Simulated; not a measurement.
An input for the program (WSe2 (P6_3/mmc)):

```yaml
crystal:
  lattice:
    - [3.27355, 0.0, 0.0]
    - [-1.636775, 2.8349774606, 0.0]
    - [0.0, 0.0, 12.90515]
  atoms:
    - { symbol: W, position: [0.3333333333, 0.6666666667, 0.25] }
    - { symbol: W, position: [0.6666666667, 0.3333333333, 0.75] }
    - { symbol: Se, position: [0.3333333333, 0.6666666667, 0.6192521705] }
    - { symbol: Se, position: [0.6666666667, 0.3333333333, 0.1192521705] }
    - { symbol: Se, position: [0.3333333333, 0.6666666667, 0.8807478295] }
    - { symbol: Se, position: [0.6666666667, 0.3333333333, 0.3807478295] }
kpoints:
  mp_grid: { grid: [6, 6, 2] }
  band_path:
    path:
      - [0.0, 0.0, 0.0]
      - [0.5, 0.0, 0.0]
      - [0.33333333, 0.33333333, 0.0]
      - [0.0, 0.0, 0.5]
      - [0.5, 0.0, 0.5]
      - [0.33333333, 0.33333333, 0.5]
      - [0.1666666667, 0.1666666667, 0.0]
    npoints: 1
hamiltonian:
  xc: hse06
  pseudopotentials: { kind: paw, paw: { folder: soft_1 } }
scf:
  occupations: { method: fixed }
  n_extra_bands: 6
output:
  eigenvalues: true
  write_density: true
  write_potential: true
  elf: true
  volumetric_format: npy
```

The database entry behind the starting cell differs from later determinations by our own check (a about 0.2 % long), so it need not match the best structure at ambient conditions.

```sh
dft run input.yaml --threads 3 --pin off --max-ram 92160MiB --backend cuda --events-out ev --progress --plain --runs-dir out --devices 1 --max-vram 13GiB
```

Question: Estimate wall time and host memory on 1 × NVIDIA H100 80GB HBM3 (shared by 6 runs) with 3 threads of AMD EPYC 7R13 (Zen 3), shared host.

It took 33 s; on shared hardware allow 16 s to 65 s. Peak host memory was 1.5 GiB. The sizes that set the cost: 2371 plane waves a state, 14 irreducible k points and 16 SCF cycles.

Exact exchange couples every pair of k points and filled bands, so it costs far more than a semilocal run.

[Paths, hosts, dates, memory and timing lines, banners, echoed tables and standing remarks are left out of the program output.]

[Logs are printed without paths, hosts, clocks, repeated set-up lines and the standing remarks that a program may print on its own settings, such as how far it seeks lower states.]

[Runs of the session that timed out or met a known fault of the program may be left out.]

[Cells called generated may have been cut or substituted from an entry of the Crystallography Open Database or the Materials Project.]

[Hosts, paths, dates, database ids (printed as entryN), source tags and the programs' standing remarks are cut or masked in the printed files.]
